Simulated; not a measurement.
# B2O3 (Cmc2_1): V_O (site 1), q = +1

How does the lattice of B2O3 (Cmc2_1) respond to V_O (site 1) at charge +1, and which states lie at the filling edge? The model is a cell of 80 host atoms with 1 O taken out.

Method: plane-wave PAW DFT, PBEsol and r2SCAN; relaxation and single points of a defect supercell at fixed charge in a uniform background.

### 1. Set-up

The cell holds 79 atoms: 32 B and 47 O. Its edges and angles: a = 9.090 Å, b = 9.090 Å, c = 8.269 Å, α = 90.0°, β = 90.0°, γ = 61.2°. It derives from B2O3 (space group Cmc2_1). Nearest the centre at fractional (0.622, 0.378, 0.500): B72 at 1.38 Å, B12 at 1.38 Å, O49 at 2.37 Å, O48 at 2.37 Å, O9 at 2.41 Å, O67 at 2.41 Å, O17 at 2.44 Å, O79 at 2.44 Å. The cell carries charge +1.

Screening for the image-charge correction: ε∞ = (3.12, 2.97, 3.02), ε0 = (6.32, 6.24, 6.26), computed on the host (DFPT, PBEsol).

The cell's shortest repeat is 8.3 Å.

The run is spin-polarised, with the moment locked to 1 μB.

### 2. Relaxation, PBEsol

Each atom starts 0.05 Å or so off its site in a random direction: a symmetric start keeps its symmetry, and would miss off-centre moves and Jahn–Teller distortions. Forces are taken at one point at (¼, ¼, ¼). The cell holds 1 electron fewer than the neutral one, with a uniform background that keeps it neutral on the whole. The electron count is odd, so at least one spin is unpaired; this run locks the moment at 1 μB.

qp1_M1.relax/input.yaml

```yaml
crystal:
  lattice:
    - [7.82613652, -4.62425029, 0.0]
    - [7.82613652, 4.62425029, 0.0]
    - [0.0, 0.0, 8.26881044]
  atoms:
    - { symbol: B, position: [0.00316275, 0.16197423, 0.2838455] }
    - { symbol: B, position: [0.49683725, 0.33802577, 0.0338455] }
    - { symbol: B, position: [0.16197423, 0.00316275, 0.0338455] }
    - { symbol: B, position: [0.33802577, 0.49683725, 0.2838455] }
    - { symbol: O, position: [0.37759302, 0.12240698, 0.25000543] }
    - { symbol: O, position: [0.12240698, 0.37759302, 5.43e-06] }
    - { symbol: O, position: [0.4604434, 0.33015121, 0.20930228] }
    - { symbol: O, position: [0.0395566, 0.16984879, 0.45930228] }
    - { symbol: O, position: [0.33015121, 0.4604434, 0.45930228] }
    - { symbol: O, position: [0.16984879, 0.0395566, 0.20930228] }
    - { symbol: B, position: [0.00316275, 0.16197423, 0.7838455] }
    - { symbol: B, position: [0.49683725, 0.33802577, 0.5338455] }
    - { symbol: B, position: [0.16197423, 0.00316275, 0.5338455] }
    - { symbol: B, position: [0.33802577, 0.49683725, 0.7838455] }
    - { symbol: O, position: [0.37759302, 0.12240698, 0.75000543] }
    - { symbol: O, position: [0.12240698, 0.37759302, 0.50000543] }
    - { symbol: O, position: [0.4604434, 0.33015121, 0.70930228] }
    - { symbol: O, position: [0.0395566, 0.16984879, 0.95930228] }
    - { symbol: O, position: [0.33015121, 0.4604434, 0.95930228] }
    - { symbol: O, position: [0.16984879, 0.0395566, 0.70930228] }
    - { symbol: B, position: [0.00316275, 0.66197423, 0.2838455] }
    - { symbol: B, position: [0.49683725, 0.83802577, 0.0338455] }
    - { symbol: B, position: [0.16197423, 0.50316275, 0.0338455] }
    - { symbol: B, position: [0.33802577, 0.99683725, 0.2838455] }
    - { symbol: O, position: [0.37759302, 0.62240698, 0.25000543] }
    - { symbol: O, position: [0.12240698, 0.87759302, 5.43e-06] }
    - { symbol: O, position: [0.4604434, 0.83015121, 0.20930228] }
    - { symbol: O, position: [0.0395566, 0.66984879, 0.45930228] }
    - { symbol: O, position: [0.33015121, 0.9604434, 0.45930228] }
    - { symbol: O, position: [0.16984879, 0.5395566, 0.20930228] }
    - { symbol: B, position: [0.00316275, 0.66197423, 0.7838455] }
    - { symbol: B, position: [0.49683725, 0.83802577, 0.5338455] }
    - { symbol: B, position: [0.16197423, 0.50316275, 0.5338455] }
    - { symbol: B, position: [0.33802577, 0.99683725, 0.7838455] }
    - { symbol: O, position: [0.37759302, 0.62240698, 0.75000543] }
    - { symbol: O, position: [0.12240698, 0.87759302, 0.50000543] }
    - { symbol: O, position: [0.4604434, 0.83015121, 0.70930228] }
    - { symbol: O, position: [0.0395566, 0.66984879, 0.95930228] }
    - { symbol: O, position: [0.33015121, 0.9604434, 0.95930228] }
    - { symbol: O, position: [0.16984879, 0.5395566, 0.70930228] }
    - { symbol: B, position: [0.50316275, 0.16197423, 0.2838455] }
    - { symbol: B, position: [0.99683725, 0.33802577, 0.0338455] }
    - { symbol: B, position: [0.66197423, 0.00316275, 0.0338455] }
    - { symbol: B, position: [0.83802577, 0.49683725, 0.2838455] }
    - { symbol: O, position: [0.87759302, 0.12240698, 0.25000543] }
    - { symbol: O, position: [0.62240698, 0.37759302, 5.43e-06] }
    - { symbol: O, position: [0.9604434, 0.33015121, 0.20930228] }
    - { symbol: O, position: [0.5395566, 0.16984879, 0.45930228] }
    - { symbol: O, position: [0.83015121, 0.4604434, 0.45930228] }
    - { symbol: O, position: [0.66984879, 0.0395566, 0.20930228] }
    - { symbol: B, position: [0.50316275, 0.16197423, 0.7838455] }
    - { symbol: B, position: [0.99683725, 0.33802577, 0.5338455] }
    - { symbol: B, position: [0.66197423, 0.00316275, 0.5338455] }
    - { symbol: B, position: [0.83802577, 0.49683725, 0.7838455] }
    - { symbol: O, position: [0.87759302, 0.12240698, 0.75000543] }
    - { symbol: O, position: [0.9604434, 0.33015121, 0.70930228] }
    - { symbol: O, position: [0.5395566, 0.16984879, 0.95930228] }
    - { symbol: O, position: [0.83015121, 0.4604434, 0.95930228] }
    - { symbol: O, position: [0.66984879, 0.0395566, 0.70930228] }
    - { symbol: B, position: [0.50316275, 0.66197423, 0.2838455] }
    - { symbol: B, position: [0.99683725, 0.83802577, 0.0338455] }
    - { symbol: B, position: [0.66197423, 0.50316275, 0.0338455] }
    - { symbol: B, position: [0.83802577, 0.99683725, 0.2838455] }
    - { symbol: O, position: [0.87759302, 0.62240698, 0.25000543] }
    - { symbol: O, position: [0.62240698, 0.87759302, 5.43e-06] }
    - { symbol: O, position: [0.9604434, 0.83015121, 0.20930228] }
    - { symbol: O, position: [0.5395566, 0.66984879, 0.45930228] }
    - { symbol: O, position: [0.83015121, 0.9604434, 0.45930228] }
    - { symbol: O, position: [0.66984879, 0.5395566, 0.20930228] }
    - { symbol: B, position: [0.50316275, 0.66197423, 0.7838455] }
    - { symbol: B, position: [0.99683725, 0.83802577, 0.5338455] }
    - { symbol: B, position: [0.66197423, 0.50316275, 0.5338455] }
    - { symbol: B, position: [0.83802577, 0.99683725, 0.7838455] }
    - { symbol: O, position: [0.87759302, 0.62240698, 0.75000543] }
    - { symbol: O, position: [0.62240698, 0.87759302, 0.50000543] }
    - { symbol: O, position: [0.9604434, 0.83015121, 0.70930228] }
    - { symbol: O, position: [0.5395566, 0.66984879, 0.95930228] }
    - { symbol: O, position: [0.83015121, 0.9604434, 0.95930228] }
    - { symbol: O, position: [0.66984879, 0.5395566, 0.70930228] }
  host:
    repeats: [2, 2, 2]
    atoms:
      - { symbol: B, position: [0.0063255, 0.32394845, 0.567691] }
      - { symbol: B, position: [0.9936745, 0.67605155, 0.067691] }
      # ... 8 more atoms of the perfect host
total_charge: 1
basis:
  ecutwfc: 420
  xc_grid: 2
hamiltonian:
  xc: pbesol
kpoints:
  mp_grid: { grid: [1, 1, 1], shift: [0.25, 0.25, 0.25] }
magnetization:
  spin_polarized: true
  initial_magnetization: 1
  spin_locking: { lock_magnetization: hard }
scf:
  occupations: { method: fixed }
  max_iter: 80
output:
  forces: true
  charged_corrections:
    epsilon: [3.12, 2.97, 3.02]
    static_epsilon: [6.32, 6.24, 6.26]
    defect_position: [0.622559, 0.377441, 0.500093]
relax:
  f_tol: 0.03
  max_steps: 80
  random_displacement: { amplitude: 0.05, seed: 53 }
checkpoint:
  write: "../qp1_M1.relax.run"
  compress: false
  write_wavefunctions: true
  write_every: 100000
```

The run is started by

```sh
$ dft run input.yaml --threads 2 --pin off --max-ram 3768MiB --backend cpu --events-out ev --progress --plain --runs-dir out
```

Numbers of over 12 decimals in the logs are rounded to 6 here.

The program printed:

```text
[... repeated set-up lines and file paths are left out, and long positions are rounded to six places ...]
Engine: dft, aarch64-unknown-linux-gnu
Pseudopotentials: kind: paw
Pseudopotential: B, paw, valence charge 3, recommended cutoff 420 eV (normal), B.paw
Pseudopotential: O, paw, valence charge 6, recommended cutoff 420 eV (normal), O.paw
Functional definition: PBEsol
  exchange = pbesol_x
  correlation = pbesol_c
Crystal: 79 atoms, lattice volume = 598.497 Å³
Basis set: ecut = 420 eV, 11727 PW (Γ), exchange–correlation on 128×128×120 points (8 copies of the dense FFT grid, shifted against one another)
Bands: 268, of which v1, the nominal top of the filled ones, is band 189 counted from 1 (188 counted from 0)
Symmetry: 1 space group operations
k-points: 1
Non-local potential: B, projectors of the file, l = 0: 2, l = 1: 2, l = 2: 1
Non-local potential: O, projectors of the file, l = 0: 2, l = 1: 2, l = 2: 1
PAW form: soft (Blöchl's): semilocal exchange-correlation on the pseudo side does not see the compensation charge
PAW frozen core: B, regenerated for the run's functional, and the local potential with it (the file was generated under x = pbe(κ = 0.804, μ = 0.219515), c = pbe(β = 0.066725))
PAW frozen core: O, regenerated for the run's functional, and the local potential with it (the file was generated under x = pbe(κ = 0.804, μ = 0.219515), c = pbe(β = 0.066725))
PAW one-centre angular grid: B, 110 points (default); XC on 64 Gauss nodes
PAW one-centre angular grid: O, 110 points (default); XC on 64 Gauss nodes
Initial density: superposition of atomic densities (chi_scale 0.1, normalization cell, long waves kept (reshape's long-wave potential 0.20 eV rms))
Starting moments: Σ|m| = 1 μB on 79 of 79 sites
Initial wavefunctions: pseudopotential atomic-orbital guess
Functional: x = pbesol(κ = 0.804, μ = 0.123457), c = pbesol(β = 0.046)
SCF iter   1: F=—  HF=-31343.268490 eV  |F-HF|=—  |Δ(HF+E_count)|=         —  Δρ=6.63e-2 (↑6.50e-2 ↓6.63e-2)  dr2=7.92e1  dr2_m=1.70e-1  M=1.000 μB ∫|m|=1.014 μB  β_m=0.30  ethr=3.10e-3  ⟨swp⟩=5.0  Hψ=1750  notcnv=0  defer=152
preconditioner: auto → Resta (q_TF=auto, 2.526 Å⁻¹)  ε∞=3.2  [insulator: Δε(μ)=3.000 eV  Ē_g=19.902 eV  n_scr=162 (ndim 8)  ℏωp=29.5 eV  f_vac=0.011  ε∞_Penn≈3.2]
spin=Collinear: Resta preconditioning applied to the charge; magnetization (m = ρ↑ − ρ↓) channel mixes plain (no charge-response kernel on spin).
SCF iter   2: F=—  HF=-31325.191424 eV  |F-HF|=—  |Δ(HF+E_count)|=    1.81e1  Δρ=3.61e-2 (↑3.54e-2 ↓3.61e-2)  dr2=2.23e1  dr2_m=8.02e-2  M=1.000 μB ∫|m|=1.011 μB  β_m=0.45  ethr=3.10e-3  ⟨swp⟩=2.0  Hψ=904  notcnv=0  defer=153
SCF iter   3: F=—  HF=-31319.535568 eV  |F-HF|=—  |Δ(HF+E_count)|=    5.66e0  Δρ=1.33e-2 (↑1.32e-2 ↓1.33e-2)  dr2=2.15e0  dr2_m=9.48e-3  M=1.000 μB ∫|m|=1.055 μB  β_m=0.67  ethr=3.10e-3  ⟨swp⟩=2.5  Hψ=804  notcnv=0  defer=155
SCF iter   4: F=—  HF=-31319.266954 eV  |F-HF|=—  |Δ(HF+E_count)|=   2.69e-1  Δρ=1.51e-3 (↑1.51e-3 ↓1.39e-3)  dr2=3.72e-2  dr2_m=2.13e-4  M=1.000 μB ∫|m|=1.039 μB  β_m=0.78  ethr=5.71e-4  ⟨swp⟩=3.0  Hψ=932  notcnv=0  defer=155
SCF iter   5: F=—  HF=-31319.290225 eV  |F-HF|=—  |Δ(HF+E_count)|=   2.33e-2  Δρ=7.27e-4 (↑6.96e-4 ↓7.27e-4)  dr2=8.33e-3  dr2_m=2.14e-5  M=1.000 μB ∫|m|=1.033 μB  β_m=0.78  ethr=9.88e-6  ⟨swp⟩=3.0  Hψ=751  notcnv=0  defer=155
SCF iter   6: F=—  HF=-31319.293905 eV  |F-HF|=—  |Δ(HF+E_count)|=   3.68e-3  Δρ=2.83e-4 (↑2.78e-4 ↓2.83e-4)  dr2=1.34e-3  dr2_m=3.50e-6  M=1.000 μB ∫|m|=1.031 μB  β_m=0.73  ethr=2.21e-6  ⟨swp⟩=2.0  Hψ=877  notcnv=0  defer=155
SCF iter   7: F=—  HF=-31319.294223 eV  |F-HF|=—  |Δ(HF+E_count)|=   3.18e-4  Δρ=6.19e-5 (↑5.95e-5 ↓6.19e-5)  dr2=9.14e-5  dr2_m=3.84e-7  M=1.000 μB ∫|m|=1.031 μB  β_m=0.86  ethr=3.56e-7  ⟨swp⟩=2.0  Hψ=679  notcnv=0  defer=155
SCF iter   8: F=—  HF=-31319.294354 eV  |F-HF|=—  |Δ(HF+E_count)|=   1.31e-4  Δρ=3.00e-5 (↑2.98e-5 ↓3.00e-5)  dr2=1.78e-5  dr2_m=2.34e-8  M=1.000 μB ∫|m|=1.031 μB  β_m=0.81  ethr=5.97e-9  ⟨swp⟩=4.0  Hψ=1433  notcnv=0
SCF iter   9: F=-31319.294359 eV  HF=-31319.294359 eV  |F-HF|=1.66e-7  |Δ(HF+E_count)|=   5.65e-6  Δρ=1.18e-5 (↑1.12e-5 ↓1.18e-5)  dr2=2.65e-6  dr2_m=6.93e-9  M=1.000 μB ∫|m|=1.031 μB  ethr=4.72e-9  ⟨swp⟩=2.0  Hψ=1340  notcnv=0
SCF 1 converged in 9 iterations: F = -31319.294359 eV  dr2 = 2.65e-6
  greatest PAW one-centre occupation: 0.864 electrons in one spin orbital (limit 2), on the O atom at site 44 (counted from 0), in its partial waves of l = 0
relax step   1: F+E_penalty+E_count = -31319.29435918 eV  Δ(F+E_penalty+E_count) = +0.000e0 eV  max|allowed force component| = 3.820e0 eV/Å  Δτ_max = 0.0000 Å  (9 SCF iters, dr2 threshold 2.25e-5 eV, accepted)
[... the SCF cycles and remarks between the steps are left out from here to the last step ...]
relax step   2: F+E_penalty+E_count = -31321.72692087 eV  Δ(F+E_penalty+E_count) = -2.433e0 eV  max|allowed force component| = 1.801e0 eV/Å  Δτ_max = 0.1186 Å  (6 SCF iters, dr2 threshold 1.00e-4 eV, accepted)
relax step   3: F+E_penalty+E_count = -31322.81842251 eV  Δ(F+E_penalty+E_count) = -1.092e0 eV  max|allowed force component| = 6.420e-1 eV/Å  Δτ_max = 0.1457 Å  (6 SCF iters, dr2 threshold 1.00e-4 eV, accepted)
relax step   4: F+E_penalty+E_count = -31322.85586884 eV  Δ(F+E_penalty+E_count) = -3.745e-2 eV  max|allowed force component| = 3.616e-2 eV/Å  Δτ_max = 0.0440 Å  (5 SCF iters, dr2 threshold 5.24e-5 eV, accepted)
relax step   5: F+E_penalty+E_count = -31322.85587008 eV  Δ(F+E_penalty+E_count) = -1.242e-6 eV  max|allowed force component| = 3.628e-2 eV/Å  Δτ_max = 0.0000 Å  (4 SCF iters, accepted)
SCF iter   1: F=—  HF=-31322.856528 eV  |F-HF|=—  |Δ(HF+E_count)|=         —  Δρ=3.20e-4 (↑3.20e-4 ↓3.12e-4)  dr2=1.04e-3  dr2_m=8.86e-6  M=1.000 μB ∫|m|=1.025 μB  β_m=0.30  ethr=2.53e-6  ⟨swp⟩=5.0  Hψ=1054  notcnv=0  defer=155
SCF iter   2: F=—  HF=-31322.856352 eV  |F-HF|=—  |Δ(HF+E_count)|=   1.76e-4  Δρ=2.27e-4 (↑2.27e-4 ↓2.21e-4)  dr2=5.24e-4  dr2_m=4.92e-6  M=1.000 μB ∫|m|=1.025 μB  β_m=0.65  ethr=2.76e-7  ⟨swp⟩=1.0  Hψ=552  notcnv=0  defer=155
SCF iter   3: F=—  HF=-31322.856198 eV  |F-HF|=—  |Δ(HF+E_count)|=   1.54e-4  Δρ=4.13e-5 (↑4.13e-5 ↓4.13e-5)  dr2=1.93e-5  dr2_m=6.75e-8  M=1.000 μB ∫|m|=1.025 μB  β_m=0.58  ethr=1.39e-7  ⟨swp⟩=2.0  Hψ=697  notcnv=0  defer=150
SCF iter   4: F=—  HF=-31322.856753 eV  |F-HF|=—  |Δ(HF+E_count)|=   5.55e-4  Δρ=1.83e-5 (↑1.80e-5 ↓1.83e-5)  dr2=3.22e-6  dr2_m=2.60e-8  M=1.000 μB ∫|m|=1.025 μB  β_m=0.79  ethr=5.12e-9  ⟨swp⟩=2.0  Hψ=677  notcnv=0  defer=150
SCF iter   5: F=—  HF=-31322.856753 eV  |F-HF|=—  |Δ(HF+E_count)|=   2.13e-7  Δρ=8.15e-6 (↑8.15e-6 ↓8.14e-6)  dr2=5.16e-7  dr2_m=2.92e-10  M=1.000 μB ∫|m|=1.025 μB  β_m=0.69  ethr=8.55e-10  ⟨swp⟩=2.0  Hψ=711  notcnv=0  defer=150
SCF iter   6: F=-31322.856753 eV  HF=-31322.856753 eV  |F-HF|=1.48e-9  |Δ(HF+E_count)|=   1.56e-7  Δρ=2.62e-6 (↑2.62e-6 ↓2.62e-6)  dr2=6.17e-8  dr2_m=1.85e-10  M=1.000 μB ∫|m|=1.025 μB  ethr=2.65e-11  ⟨swp⟩=4.0  Hψ=1357  notcnv=0
SCF 6 converged in 6 iterations: F = -31322.856753 eV  dr2 = 6.17e-8
relax step   6: F+E_penalty+E_count = -31322.85675275 eV  Δ(F+E_penalty+E_count) = -8.827e-4 eV  max|allowed force component| = 1.025e-2 eV/Å  Δτ_max = 0.0069 Å  (6 SCF iters, accepted)
NSCF: frozen V_eff on 1 k-points
the band table was solved once a step of the walk had ended and its energy, with any forces and stress, was formed, with the checks that follow a solve (2742 applications of the Hamiltonian). They found nothing against the state; [...]
SCF converged after 6 iterations
Stability checked in part: among states of this total moment the steps that led to this state did not find it unstable. No probe was made; neither looks for a lower state of another moment (fixed_total_moment; see scf.lower_state_search)
Magnetization: 1.0000 μB (189.0000 up, 188.0000 down)
Absolute magnetization: 1.0262 μB (∫|ρ↑−ρ↓|, with the PAW one-centre terms)
Spin contamination: 0.0026 ħ² per cell (⟨S²⟩ above its minimum at these occupations)
Per-site moments (μB) at R_I (Å): [(1.0739102153304716e-5, 0.569443), (2.359736180956737e-5, 0.568494), (1.516752552576251e-6, 0.569521), [... 76 left out ...]
Free energy (F): -31322.856753 eV
Harris-Foulkes:  -31322.856753 eV  (|F-HF|=1.48e-9)
Internal energy: -31322.856753 eV  (E = F + TS)
E sigma→0 (E₀):  -31322.856753 eV
Fermi energy:    8.170207 (↑ 8.170207, ↓ 5.612782) eV
--- Per-component energies (eV) ---
  E_band       = -947.931498
  E_kinetic    = 9891.395804
  E_local      = -19580.449678  (includes V_loc(G=0)·N_el)
  E_nonlocal   = 2637.889672
  E_hartree    = 6756.096205
  E_xc         = -4425.906292
  E_vxc        = -5587.290506  (∫ρ·V_xc dr)
  E_paw        = -9623.806614  (= ΣΔE_a)
  E_vpaw       = -1821.785766  (= ΣTr[D̂ρ^β])
  E_aug_tail   = 0.120941  (compensation charges beyond the density's cutoff)
  E_ewald      = -16980.326072
  E_core_change = 2.129282  (= ΣΔE_core)
  E_smearing   = -0.000000  (= −TS)
  E_closure    = -0.000000  (closes the sum)
  E_deformation_potential = 15.042038  (in the stress; not in F)
  Σ components = -31322.856753   (vs F -31322.856753, Δ=0.00e0)
--- Forces (eV/Å), atoms counted from 1 ---
  atom   1  B     -0.00039324    -0.00067278    -0.00047628
  atom   2  B     -0.00166633     0.00187359    -0.00044785
  [... 1 atom left out ...]
  atom   4  B     -0.00193256     0.00179564     0.00321175
  [... 4 atoms left out ...]
  atom   9  O     -0.00574174     0.00289946    -0.00225672
  [... 2 atoms left out ...]
  atom  12  B      0.01024988     0.00001894    -0.00089818
  [... 4 atoms left out ...]
  atom  17  O     -0.00496988    -0.00135433     0.00550380
  [... 30 atoms left out ...]
  atom  48  O      0.00050609    -0.00466752    -0.00393658
  atom  49  O     -0.00302345    -0.00290350    -0.00252183
  [... 10 atoms left out ...]
  atom  60  B      0.00096563     0.00162222     0.00149750
  [... 6 atoms left out ...]
  atom  67  O      0.00305049     0.00039329    -0.00200856
  [... 4 atoms left out ...]
  atom  72  B     -0.00595905    -0.00010515     0.00091260
  [... 6 atoms left out ...]
  atom  79  O      0.00385191    -0.00246767     0.00224590
  max |Σ_I F_I| component: 6.56e-5 eV/Å
--- Charged-cell corrections in eV (Makov–Payne, q = +1.000 e, ε = [6.320, 6.240, 6.260]) ---
  F (periodic)     = -31322.856753  (uncorrected; the corrections below are reported, never added to it)
  E_corr1          = +0.389489  (monopole, q²α_M/2ε̄L, of the cell on which ε is isotropic)
  F Makov-Payne    = -31322.467263  (F + E_corr1; no measured alignment; for a localised charge, not one spread in a band: unchecked)
  no potential alignment in this run, which stands beside a crystal: run the host's input off dft write-host-input, and read the two finished runs by dft place-levels (neither reads a slab, a wire or a sheet, whose cell leaves a vacuum)
--- Band table (eV) ---
  k-point 0 ↑: bands = ["-16.2705", "-16.0203", "-15.6593", "-15.4214", [... 260 left out ...] "19.1069", "19.1148", "19.1920", "19.2492"]
  k-point 0 ↓: bands = ["-16.2553", "-16.0017", "-15.6474", "-15.4080", [... 260 left out ...] "19.1315", "19.1375", "19.2146", "19.2696"]
--- Relaxed structure (6 steps of the walk, 6 accepted, 0 SCFs on fresh bases) ---
  F+E_penalty+E_count = -31322.85675275 eV   max|allowed force component| = 1.025e-2 eV/Å
  atoms:
    - { symbol: B, position: [0.005160, 0.160210, 0.283696] }
    - { symbol: B, position: [0.497620, 0.338256, 0.031054] }
    [... 1 atom left out ...]
    - { symbol: B, position: [0.338083, 0.497056, 0.280463] }
    [... 4 atoms left out ...]
    - { symbol: O, position: [0.330993, 0.459928, 0.458726] }
    [... 2 atoms left out ...]
    - { symbol: B, position: [0.480115, 0.334760, 0.536212] }
    [... 4 atoms left out ...]
    - { symbol: O, position: [0.462862, 0.330464, 0.707001] }
    [... 30 atoms left out ...]
    - { symbol: O, position: [0.549040, 0.174846, 0.457311] }
    - { symbol: O, position: [0.825407, 0.451223, 0.457315] }
    [... 10 atoms left out ...]
    - { symbol: B, position: [0.503206, 0.662173, 0.280488] }
    [... 6 atoms left out ...]
    - { symbol: O, position: [0.540322, 0.669261, 0.458731] }
    [... 4 atoms left out ...]
    - { symbol: B, position: [0.665430, 0.520022, 0.536195] }
    [... 6 atoms left out ...]
    - { symbol: O, position: [0.669768, 0.537387, 0.707025] }
```

Elapsed: 2.5 min, on 2 threads of Arm Neoverse V2, shared host; peak memory 2 GiB.

The steps of the relaxation:

```
step  energy less that of the first step (eV)  largest force component (eV/Å)
   1                                   0.0000                          3.8198
   2                                  -2.4326                          1.8012
   3                                  -3.5241                          0.6420
   4                                  -3.5615                          0.0362
   5                                  -3.5615                          0.0363
   6                                  -3.5624                          0.0103
```

The atoms that moved most (Å, from the sites as typed, ahead of the random displacement, the mean shift of all atoms taken out):

```
atom      dx      dy      dz  length
 B12  -0.158   0.066   0.022   0.173
 B72   0.157   0.066   0.022   0.172
 O48   0.111  -0.017  -0.014   0.114
 O49  -0.111  -0.017  -0.014   0.113
  O5   0.022   0.004   0.044   0.050
 O64  -0.022   0.004   0.044   0.050
 B33  -0.020   0.041   0.011   0.046
 B32   0.020   0.040   0.011   0.046
```

The largest force component ends at 0.0103 eV/Å, within the tolerance of 0.03 eV/Å. The energy fell by 3.56 eV, counted from the randomly displaced start.

Neighbours of the ideal centre at the end:

```
atom  distance (Å)
 B12         1.549
 B72         1.552
 O48         2.270
 O49         2.274
  O9         2.404
 O67         2.407
 O17         2.412
 O79         2.414
```

(Part 1 of 2 ends here.)

[Logs are printed without paths, hosts, clocks, repeated set-up lines and the standing remarks that a program may print on its own settings, such as how far it seeks lower states.]

[Hosts, paths, dates, database ids (printed as entryN), source tags and the programs' standing remarks are cut or masked in the printed files.]

[A defect's name tells the site on which it was built; relaxed atoms can leave that site.]

[For some hosts the program warned that the k-mesh of the response run may be too coarse for force constants and the static dielectric constant; such warnings are not shown here.]
